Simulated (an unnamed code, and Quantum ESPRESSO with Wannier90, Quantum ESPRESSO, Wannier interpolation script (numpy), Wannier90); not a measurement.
# Do two codes agree on the Hall response of Fe?

Aim: run one cell of Fe through two programs and see how far the Hall conductivities agree.

Main program and level: unnamed code, and Quantum ESPRESSO with Wannier90; PBE, plane waves, spinors with spin–orbit coupling; Wannier interpolation.

**What experiment says.** Anomalous Hall conductivity: 1032 S/cm (counted along the magnetisation); bulk iron, as quoted in X. Wang, D. Vanderbilt, J. R. Yates and I. Souza, arXiv:0708.0858 (2007), Table II.

## Step 1: Starting point

It takes space group Im-3m (No. 229, cubic). Conventional cell: a = 2.840 Å, b = 2.840 Å, c = 2.840 Å, α = 90.00°, β = 90.00°, γ = 90.00°. Nearest to Fe lie 8 Fe at 2.46 Å.

The cell is taken from the Crystallography Open Database. 

## Step 2: Self-consistent run, the unnamed code

Anomalous and spin Hall currents need spin–orbit coupling here, so the states are spinors from the start. The run fixes the density and the energy scale for the windows of the Wannier step. With the coupling on, the direction of the moments lowers the symmetry and decides which components may be finite. A path through the zone is solved too, as a test for the model.

Starting order: parallel moments, majority spin along (0.00, 0.00, 1.00).

Contents of input.yaml:

```yaml
crystal:
  lattice:
    - [-1.4201633333, 1.4201633333, 1.4201633333]
    - [1.4201633333, -1.4201633333, 1.4201633333]
    - [1.4201633333, 1.4201633333, -1.4201633333]
  atoms:
    - { symbol: Fe, position: [0.0, 0.0, 0.0], spin: 2.8, spin_axis: [0.0, 0.0, 1.0] }
kpoints:
  mp_grid: { grid: [10, 10, 10] }
  band_path:
    path:
      - [0.0, 0.0, 0.0]
      - [0.5, -0.5, 0.5]
      - [0.0, 0.0, 0.5]
      - [0.0, 0.0, 0.0]
      - [0.25, 0.25, 0.25]
      - [0.5, -0.5, 0.5]
    npoints: 15
scf:
  occupations: { method: fermi_dirac, width: 0.05 }
  n_extra_bands: 12
  max_iter: 120
hamiltonian:
  xc: pbe
  pseudopotentials: { kind: nc_fr }
magnetization:
  noncollinear: true
  spin_orbit: true
basis:
  ecutwfc: 980.0
output:
  write_bands: true
  eigenvalues: true
checkpoint:
  write: ck
```

On the command line:

```
$ dft run input.yaml --threads 16 --pin off --max-ram 30720MiB --backend cpu --events-out ev --progress --plain --runs-dir out
```

Numbers of over 12 decimals in the logs are rounded to 6 here.

Output:

```text
Warning: basis.ecutwfc = 980 eV is below the records' recommended 1224.512381 eV, and the density's cutoff is lower with it unless basis.ecutrho_ratio is high enough to keep the records' density cutoff: compare with a run at a higher cutoff
scf.n_extra_bands = 12 over 16 filled bands (N_el = 16.0): the run solves 28 bands
Engine: dft, aarch64-unknown-linux-gnu
Pseudopotentials: kind: nc_fr
[...]
k-point 0: bands = [... 12 lower, 16.0543, 17.1980, 17.2057, 18.0700, 18.0915, 18.1229, 20.2041, 20.2050, ... 8 higher]
  k-point 1: bands = [... 12 lower, 16.2465, 17.1001, 17.2109, 17.9629, 18.0561, 18.3386, 20.0640, 20.2104, ... 8 higher]
  k-point 2: bands = [... 12 lower, 16.8457, 17.0066, 17.2425, 17.6234, 17.8865, 19.0036, 19.8632, 20.2488, ... 8 higher]
  k-point 101: bands = [... 12 lower, 18.3970, 18.4318, 18.4666, 20.7770, 20.8130, 20.8482, 28.0418, 28.0875, ... 8 higher]
[key lines of the parts left out:]
SCF converged after 13 iterations
Magnetization: |M| = 2.1726 μB,  M = (-0.0000, -0.0000, +2.1726) μB
Free energy (F): -3410.049437 eV
Fermi energy:    18.331226 eV
```

Elapsed: 6.8 s, on 16 threads of Arm Neoverse N1, shared host; peak memory 0.67 GiB; 90 s of CPU time.

This step gave:

```yaml
fermi_energy: 18.33 eV
magnetization: 2.173 μB
```

The run ends ferromagnetic, in the typed pattern.

The cutoff lies under the one recommended for these potentials, to save time; total energies need not be converged at it.

## Step 3: Wannier functions

Hall sums need up to millions of k-points, far too many to solve directly. Wannier functions carry the Hamiltonian from a coarse mesh to any point. States in the frozen window are kept exactly on the mesh, and the wide outer window gives the s and p orbitals states to project on.

Trial orbitals: Fe 4s, Fe 4p and Fe 3d (18 spinor functions). The windows are counted from the Fermi energy of the run before: outer to 48.0 eV above it, frozen to 3.0 eV.

input.yaml, the sections that differ from step 2:

```yaml
kpoints:
  mp_grid: { grid: [10, 10, 10] }
checkpoint:
  read: ck
  post_process_only: true
output:
  wannier:
    kmesh: [7, 7, 7]
    projections:
      - { species: Fe, l: s, shell: 4 }
      - { species: Fe, l: p, shell: 4 }
      - { species: Fe, l: d, shell: 3 }
    seedname: w
    disentanglement: { window: [9.82, 66.33], frozen_window: [9.82, 21.33] }
# crystal, scf, hamiltonian, magnetization, basis: as in step 2
```

Output:

```text
[...]
Fe: the file doesn't list 4p, so it is added from the neutral free atom
[...]
Crystal: 1 atoms, lattice volume = 11.457 Å³
Basis set: ecut = 980 eV, 791 PW (Γ)
Bands: 28, of which v1, the nominal top of the filled ones, is band 16 counted from 1 (15 counted from 0)
Symmetry: 8 space group operations + 8 with time reversal
[...]
k-points: 102 of 1000 (time reversal used)
[...]
--- Band table (eV; the first three rows and the last of 102) ---
  k-point 0: bands = [... 12 lower, 16.0543, 17.1980, 17.2057, 18.0700, 18.0915, 18.1229, 20.2041, 20.2050, ... 8 higher]
  k-point 1: bands = [... 12 lower, 16.2465, 17.1001, 17.2109, 17.9629, 18.0561, 18.3386, 20.0640, 20.2104, ... 8 higher]
  k-point 2: bands = [... 12 lower, 16.8457, 17.0066, 17.2425, 17.6234, 17.8865, 19.0036, 19.8632, 20.2488, ... 8 higher]
  k-point 101: bands = [... 12 lower, 18.3970, 18.4318, 18.4666, 20.7770, 20.8130, 20.8482, 28.0418, 28.0875, ... 8 higher]
[key lines of the parts left out:]
Magnetization: |M| = 2.1726 μB,  M = (-0.0000, -0.0000, +2.1726) μB
Free energy (F): -3410.049437 eV
Fermi energy:    18.331226 eV
```

It took 20 s on 16 threads; peak memory 1.1 GiB; 2.8 min of CPU time.

The run warns that some states missed the solver's threshold; the test on the path below shows whether that reached the model.

The run wrote the overlaps, projections and energies for the next step.

## Step 4: Berry-phase sums

Now the model is summed over the zone. Several meshes show the convergence; the finer ones use the symmetry of the state to skip equivalent points.

A script picks the subspace from the projections, lowers the spread by a short descent, and takes spin and orbital operators from the orthonormalised projections. Pairs of states closer than 0.02 eV are damped in the spin and orbital sums (the key broadening serves the optics alone). Meshes are rounded to multiples of the Wannier mesh, and the results are averaged over the point group, which imposes its zeros and equalities. The tops of the windows are set anew from the energies on the Wannier mesh. The key l_leaves_out drops the listed p shells from the orbital operator. Vectors are given as (σ_yz, σ_zx, σ_xy). The axis is that of the majority spin, which the programs print as a positive magnetization (up less down electrons); the magnetic moment of electrons points against their spin, so papers that count along it give the other sign.

Contents of berry.in:

```
seed = w
model = projections
fermi_energy = 18.33123
temperature = 300
threads = 16
electrons = 8
moments = 0.000 0.000 2.168
meshes = 49 49 49  105 105 105  154 154 154
reduce_mesh = true
outer_window = 9.82 64.55
frozen_window = 9.82 21.33
subspace_iterations = 15
spread_steps = 150
start = atomic
l_leaves_out = 2  # p shells of the metals
broadening = 0.1
plane = -0.5 -0.5 -0.0  1 0 0  0 1 0
plane_points = 61
node_window = 0.2
node_mesh = 14
tight_binding_limit = true
bands_file = bands.tsv
path = 0 0 0  0.5 -0.5 0.5  0 -0 0.5  0 0 0  0.25 0.25 0.25  0.5 -0.5 0.5
check_window = 1.5
```

On the command line:

```
$ python berry.py berry.in
```

Output:

```text
Wannier interpolation of Berry-phase quantities

 bands 44, functions 18, k-points 343 (7 7 7), neighbours 12
 states in the outer window: 28 to 35; frozen: 10 to 12
 subspace: Omega_I = 10.6186 A^2 after 15 iterations; least singular value of the projections 7.12e-02; spread descent 15 steps; share on the trial orbitals 0.9906
 total spread 17.2425 A^2
   n      centre (A)                     spread (A^2)
   1    0.0000    0.0000    0.0000     1.3764
   2    0.0000    0.0000    0.0000     1.4158
   3    0.0000    0.0000    0.0000     1.5808
   4    0.0000    0.0000    0.0000     1.6361
   5    0.0000    0.0000    0.0000     1.5808
   6    0.0000    0.0000    0.0000     1.6360
[...]
sums are averaged over 16 operations of the point group (8 with time reversal)
 Fermi level of the model for 8 electrons at 300 K: 18.3347 eV (+3 meV from the typed one)

 bands on the path within 1.5 eV of the Fermi level: miss against the run's own, r.m.s. 6.1 meV, largest 25 meV (639 levels)
 model ready after 19 s

 anomalous Hall conductivity at the Fermi level (S/cm)
   mesh            T = 0: yz          zx          xy    |  T: yz          zx          xy       seconds   points summed
   49   49   49          0.0         0.0      -770.9  |         0.0         0.0      -772.4      11.6    117649
  105  105  105          0.0         0.0      -824.2  |         0.0         0.0      -756.6      10.0     98784
  154  154  154          0.0         0.0      -759.4  |         0.0         0.0      -744.4      28.1    286062
 mesh 49 49 49: spin Hall z:xy x:yz y:zx     121.9     600.5     583.2; orbital    2388.1    2358.0    2401.0; Nernst   0.000   0.000   0.119
 mesh 105 105 105: spin Hall z:xy x:yz y:zx     119.1     658.8     650.3; orbital    2375.6    2380.3    2382.5; Nernst   0.000   0.000  -0.186
 mesh 154 154 154: spin Hall z:xy x:yz y:zx     114.5     628.1     634.5; orbital    2371.5    2368.6    2376.7; Nernst   0.000   0.000   0.029
 without the off-diagonal position elements, mesh 105 105 105, at T:         0.0         0.0      -752.1
 largest part removed by the averaging on the shifted mesh 49 49 49 (noise of model and mesh): ahc 2, shc 185, ohc 25

 at the Fermi level, T = 300 K: states below 8.000, density of states 1.010 /eV a cell
 anomalous Nernst conductivity yz zx xy (A/(m K)):     0.000     0.000     0.029
 plasma energies xx yy zz (eV):    6.434    6.434    6.413
 spin moment of the model (muB):    0.000    0.000    2.236
 orbital moment about the atoms (muB):   0.0000   0.0000   0.0505
 spin Hall conductivity ((hbar/e) S/cm); rows current, columns field
   x         0.0        0.0        0.0
             0.0        0.0      628.1
             0.0     -634.5        0.0
   y         0.0        0.0     -628.1
             0.0        0.0        0.0
           634.5        0.0        0.0
   z         0.0      114.5        0.0
          -114.5        0.0        0.0
             0.0        0.0        0.0
 orbital (atom-centred) Hall conductivity ((hbar/e) S/cm); rows current, columns field
   x         0.0        0.0        0.0
             0.0        0.0     2368.6
             0.0    -2376.7        0.0
   y         0.0        0.0    -2368.6
             0.0        0.0        0.0
          2376.7        0.0        0.0
   z         0.0     2371.5        0.0
         -2371.5        0.0        0.0
             0.0        0.0        0.0
[...]
curvature map on 61 x 61 points: largest |Omega| x y z (A^2)        2.9        2.9       15.4

 touching points of neighbouring bands within 0.2 eV: 16 found (4 s; the search isn't exhaustive)
    k (fractional)              lower band  E-EF (eV)  Chern number
   0.4514  -0.4514   0.2552        7       0.130 line or unresolved
  -0.4514   0.4514   0.2552        7       0.130 line or unresolved
  -0.4734  -0.4734   0.4734        6       0.075       +1
   0.2452  -0.2452   0.4257        7       0.032 line or unresolved
  -0.2452   0.2452   0.4257        7       0.032 line or unresolved
  -0.2582   0.2582  -0.4624        7       0.160 line or unresolved
   0.2582  -0.2582  -0.4624        7       0.160 line or unresolved
  -0.4424   0.4424   0.2521        7       0.099 line or unresolved
   0.4424  -0.4424   0.2521        7       0.099 line or unresolved
   0.4625  -0.4625   0.2582        7       0.161 line or unresolved
  -0.4625   0.4625   0.2582        7       0.161 line or unresolved
  -0.4272   0.4272   0.2459        7       0.039 line or unresolved
   0.4272  -0.4272   0.2459        7       0.039 line or unresolved
  -0.2615   0.2615  -0.4812        7       0.195 line or unresolved
   0.2615  -0.2615  -0.4812        7       0.195 line or unresolved
  -0.4326   0.4326   0.2483        7       0.062 line or unresolved

 done after 82 s
```

Run time: 83 s. Hardware: 16 threads; peak memory 0.63 GiB.

The model follows the run's bands within 1.5 eV of the Fermi energy to 6.1 meV r.m.s. and 25 meV at worst, inside the 50 and 400 meV that were set as limits.

On the meshes from coarse to fine the Hall conductivity along the spin axis at 300 K reads -772, -757 and -744 S/cm. The last step changes it by about 2 %, in the same direction as the step before and not much less, so it is still drifting.

On the meshes from coarse to fine the spin Hall component z:xy at 300 K reads 122, 119 and 114 (hbar/e) S/cm. The last step changes it by about 4 %, in the same direction as the step before and not much less, so it is still drifting.

T = 300 K, mesh [154, 154, 154]. Table of anomalous Hall conductivity, xy by shift of the Fermi energy, zero at the neutral filling:

shift of the Fermi energy (eV), anomalous Hall conductivity, xy (S/cm) and a bar from the least value:
```
    -1.50        573 ##############################
    -1.35       -226 ##################
    -1.20      -1065 #####
    -1.05      -1357 
    -0.95      -1055 #####
    -0.80        422 ############################
    -0.65        314 ##########################
    -0.50        -98 ####################
    -0.35       -472 ##############
    -0.20       -683 ##########
    -0.05       -722 ##########
     0.00       -744 ##########
     0.05       -721 ##########
     0.20       -625 ###########
     0.35       -532 #############
     0.50       -423 ###############
     0.65       -389 ###############
     0.80       -381 ###############
     0.95       -363 ###############
     1.05       -371 ###############
     1.20       -380 ###############
     1.35       -395 ###############
     1.50       -441 ##############
```

T = 300 K, mesh [154, 154, 154]. Table of spin Hall conductivity, z:xy by shift of the Fermi energy, zero at the neutral filling:

shift of the Fermi energy (eV), spin Hall conductivity, z:xy ((hbar/e) S/cm) and a bar from the least value:
```
    -1.50       -255 #
    -1.40       -225 ##
    -1.30       -278 
    -1.20       -116 ######
    -1.10         36 ###########
    -1.00        550 ##############################
    -0.90        351 #######################
    -0.80         18 ###########
    -0.65          6 ##########
    -0.55         44 ############
    -0.45         41 ############
    -0.35         13 ###########
    -0.25         -8 ##########
    -0.15         83 #############
    -0.05        114 ##############
     0.00        114 ##############
     0.05        100 ##############
     0.15         57 ############
     0.25         65 ############
     0.35         -4 ##########
     0.45        -58 ########
     0.55        -70 ########
     0.65        -69 ########
     0.80        -59 ########
     0.90        -48 ########
     1.00        -38 #########
     1.10        -28 #########
     1.20        -18 #########
     1.30         -6 ##########
     1.40         14 ###########
     1.50         41 ############
```

## Step 5: SCF on spinors, Quantum ESPRESSO

The second program starts from the same cell and the same pattern of moments (typed as fractions of the valence charge, somewhat larger).

Starting order: parallel moments, majority spin along (0.00, 0.00, 1.00).

Contents of scf.in:

```
&control
  calculation = 'scf', prefix = 'w', outdir = './tmp', pseudo_dir = './pseudo'
/
&system
  ibrav = 0, nat = 1, ntyp = 1
  ecutwfc = 77
  occupations = 'smearing', smearing = 'fd', degauss = 0.003675
  nbnd = 29
  noncolin = .true., lspinorb = .true.
  starting_magnetization(1) = 0.262, angle1(1) = 0.0000, angle2(1) = 0.0000
/
&electrons
  conv_thr = 1e-09, mixing_beta = 0.4, mixing_mode = 'plain', electron_maxstep = 100
/
CELL_PARAMETERS angstrom
 -1.42016333 1.42016333 1.42016333
 1.42016333 -1.42016333 1.42016333
 1.42016333 1.42016333 -1.42016333
ATOMIC_SPECIES
 Fe 1.0 Fe.upf
ATOMIC_POSITIONS crystal
 Fe 0.00000000 0.00000000 0.00000000
K_POINTS automatic
 10 10 10 0 0 0
```

On the command line:

```
$ OMP_NUM_THREADS=1 mpirun -n 16 pw.x -nk 8 -in scf.in > scf.out
```

Output:

```text
[excerpt: banner, timings and solver notes left out]
Program PWSCF v.7.5 starts
     bravais-lattice index     =            0
     lattice parameter (alat)  =       4.6483  a.u.
     unit-cell volume          =      77.3164 (a.u.)^3
     number of atoms/cell      =            1
     number of atomic types    =            1
     number of electrons       =        16.00
     number of Kohn-Sham states=           29
[...]
Called by *egterg:
     Called by h_psi:
     General routines
     Parallel routines
=------------------------------------------------------------------------------=
   JOB DONE.
=------------------------------------------------------------------------------=
=------------------------------------------------------------------------------=
   JOB DONE.
=------------------------------------------------------------------------------=
[key lines of the parts left out:]
total magnetization       =    -0.00    -0.00     2.17 Bohr mag/cell
!    total energy              =    -250.64259182 Ry
the Fermi energy is    18.3379 ev
convergence has been achieved in  14 iterations
```

This step gave:

```yaml
fermi_energy: 18.34 eV
magnetization: 0, 0, 2.17 μB
absolute_magnetization: 2.33 μB
```

The run ends ferromagnetic, in the typed pattern.

## Step 6: Non-self-consistent run

This interface needs every point of a uniform mesh, without symmetry, and many empty states for the outer window.

Contents of nscf.in:

```
&control
  calculation = 'nscf', prefix = 'w', outdir = './tmp', pseudo_dir = './pseudo', verbosity = 'low'
/
&system
  ibrav = 0, nat = 1, ntyp = 1
  ecutwfc = 77
  occupations = 'smearing', smearing = 'fd', degauss = 0.003675
  nbnd = 46
  noncolin = .true., lspinorb = .true.
  starting_magnetization(1) = 0.262, angle1(1) = 0.0000, angle2(1) = 0.0000
  nosym = .true., noinv = .true.
/
&electrons
  conv_thr = 1e-09, mixing_beta = 0.4, mixing_mode = 'plain', electron_maxstep = 100, diago_full_acc = .true.
/
CELL_PARAMETERS angstrom
 -1.42016333 1.42016333 1.42016333
 1.42016333 -1.42016333 1.42016333
 1.42016333 1.42016333 -1.42016333
ATOMIC_SPECIES
 Fe 1.0 Fe.upf
ATOMIC_POSITIONS crystal
 Fe 0.00000000 0.00000000 0.00000000
K_POINTS crystal
343
 0.0000000000 0.0000000000 0.0000000000 0.00291545
 0.0000000000 0.0000000000 0.1428571429 0.00291545
 0.0000000000 0.0000000000 0.2857142857 0.00291545
 ... (the rest of the uniform mesh)
```

On the command line:

```
$ OMP_NUM_THREADS=1 mpirun -n 16 pw.x -nk 8 -in nscf.in > nscf.out
```

Output:

```text
[excerpt: banner, timings and solver notes left out]
[banner, memory and clock lines left out]
     bravais-lattice index     =            0
     lattice parameter (alat)  =       4.6483  a.u.
     unit-cell volume          =      77.3164 (a.u.)^3
     number of atoms/cell      =            1
     number of atomic types    =            1
     number of electrons       =        16.00
     number of Kohn-Sham states=           46
     kinetic-energy cutoff     =      77.0000  Ry
     charge density cutoff     =     308.0000  Ry
[...]
new r_m :   0.4125 (alat units)  1.9174 (a.u.) for type    1
     The potential is recalculated from file :
     ./tmp/w.save/charge-density
     Starting wfcs are   20 randomized atomic wfcs +   26 random wfcs
     Band Structure Calculation
     End of band structure calculation
     Number of k-points >= 100: set verbosity='high' to print the bands.
     the Fermi energy is    18.3928 ev
     (compare with:    18.3379 eV, computed in scf)
     XML data file, pseudopotentials, collected wavefunctions
```

(Part 1 of 2 ends here.)

[Logs and program files are shortened in this print: banners, set-up blocks, solver, clock and traceback lines can be left out without a mark of their own.]

[Logs are printed without paths, hosts, clocks, repeated set-up lines and the standing remarks that a program may print on its own settings, such as how far it seeks lower states.]

[Hosts, paths, dates, database ids (printed as entryN), source tags and the programs' standing remarks are cut or masked in the printed files.]

[Where a cell is said to come from a database of computed structures, the database is the Materials Project.]

[Lattice constants of own cells that a recipe calls measured were typed without a cited source.]
